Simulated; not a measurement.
## Ga2Pt (Fm-3m): vibrational entropy S against temperature, fitted and tested on a withheld row

The database entry behind the starting cell differs from later determinations by our own check (0.1 to 0.3 % short, probably kX units), so it need not match the best structure at ambient conditions.

System: Ga2Pt (Fm-3m), 2 Ga and 1 Pt in the cell. Cell as run: a = 4.185, b = 4.185, c = 4.185 Å, angles 60.0, 60.0, 60.0°, 3 atoms. From the study “Ga2Pt (Fm-3m): from the cell to its phonons”.

Method: DFT PBEsol, scalar-relativistic, plane waves, PAW; PAW set soft_1. Settings shared by all rows: cutoff 420 eV, 12×12×12 k-mesh, 4×4×4 q-mesh, Methfessel-Paxton occupations, smearing width 0.2 eV, PAW set soft 1. The program's warnings: phonon interpolation lacks quadrupole term. Spin-orbit coupling is left out, which can matter for the heavy elements here. These are harmonic frequencies at zero temperature: anharmonic shifts, linewidths and thermal expansion are left out.

Harmonic thermodynamic functions per atom, from the density of states. Interpolated from a 4×4×4 q mesh.

Computed values, one withheld:

```tsv
temperature (K)	vibrational entropy S (J/mol-atom/K)
0	0.00
50	5.86
100	15.52
200	30.00
300	39.53
400	46.50
500	51.96
600	56.46
700	60.27
800	63.58
900	66.50
1000	?
```

Fit the rows given and predict the vibrational entropy S at temperature = 1000 K.

**Law.** At high temperature the harmonic entropy is S = 3R [ln(T/θ₀) + 1] + b/T², with kθ₀ the geometric mean of ħω, so S − 3R ln T is a straight line in 1/T² (3R = 24.943 J/(mol K), T in K). Only rows from 300 K up are used. In symbols, S − 3R ln T = c0 + c1 (10⁴/T²), with vibrational entropy S in J/mol-atom/K.

**Fit.** Least squares on 7 rows: the means are 0.0413953 for 10⁴/T² and -103.045 for S − 3R ln T; the sums about the means are Sxx = 0.00744136 and Sxy = 0.0325506. So c1 = Sxy/Sxx = 4.3743 and c0 = -103.045 − c1 × 0.0413953 = -103.226.

```tsv
temperature (K)	10⁴/T²	S − 3R ln T	computed	fit	computed − fit
300	0.11111	-102.7417	39.53	39.532	-0.002
400	0.0625	-102.9475	46.50	46.495	0.005
500	0.04	-103.0535	51.96	51.962	-0.002
600	0.027778	-103.1012	56.46	56.457	0.003
700	0.020408	-103.1362	60.27	60.269	0.001
800	0.015625	-103.1569	63.58	63.579	0.001
900	0.012346	-103.1749	66.50	66.503	-0.003
```

The intercept is 3R (1 − ln θ₀), so θ₀ = exp(1 − c0/3R) = 170 K, or 118 cm⁻¹.

**Prediction.** At temperature = 1000 K, 10⁴/T² = 0.01, the fit gives S − 3R ln T = -103.1823, so the law predicts 69.121 J/mol-atom/K. The computed value is 69.12 J/mol-atom/K, within one unit of its last digit of the prediction. The row lies beyond the fitted rows, so this is an extrapolation.

Measured cost: 4.7 min on 4 threads of Intel Xeon 6975P-C (Granite Rapids), shared host (DFPT phonons, PBEsol, Ga2Pt, 3 atoms, k-mesh 12×12×12, cutoff 420 eV, q-mesh 4×4×4).

[Logs are printed without paths, hosts, clocks, repeated set-up lines and the standing remarks that a program may print on its own settings, such as how far it seeks lower states.]

[Hosts, paths, dates, database ids (printed as entryN), source tags and the programs' standing remarks are cut or masked in the printed files.]
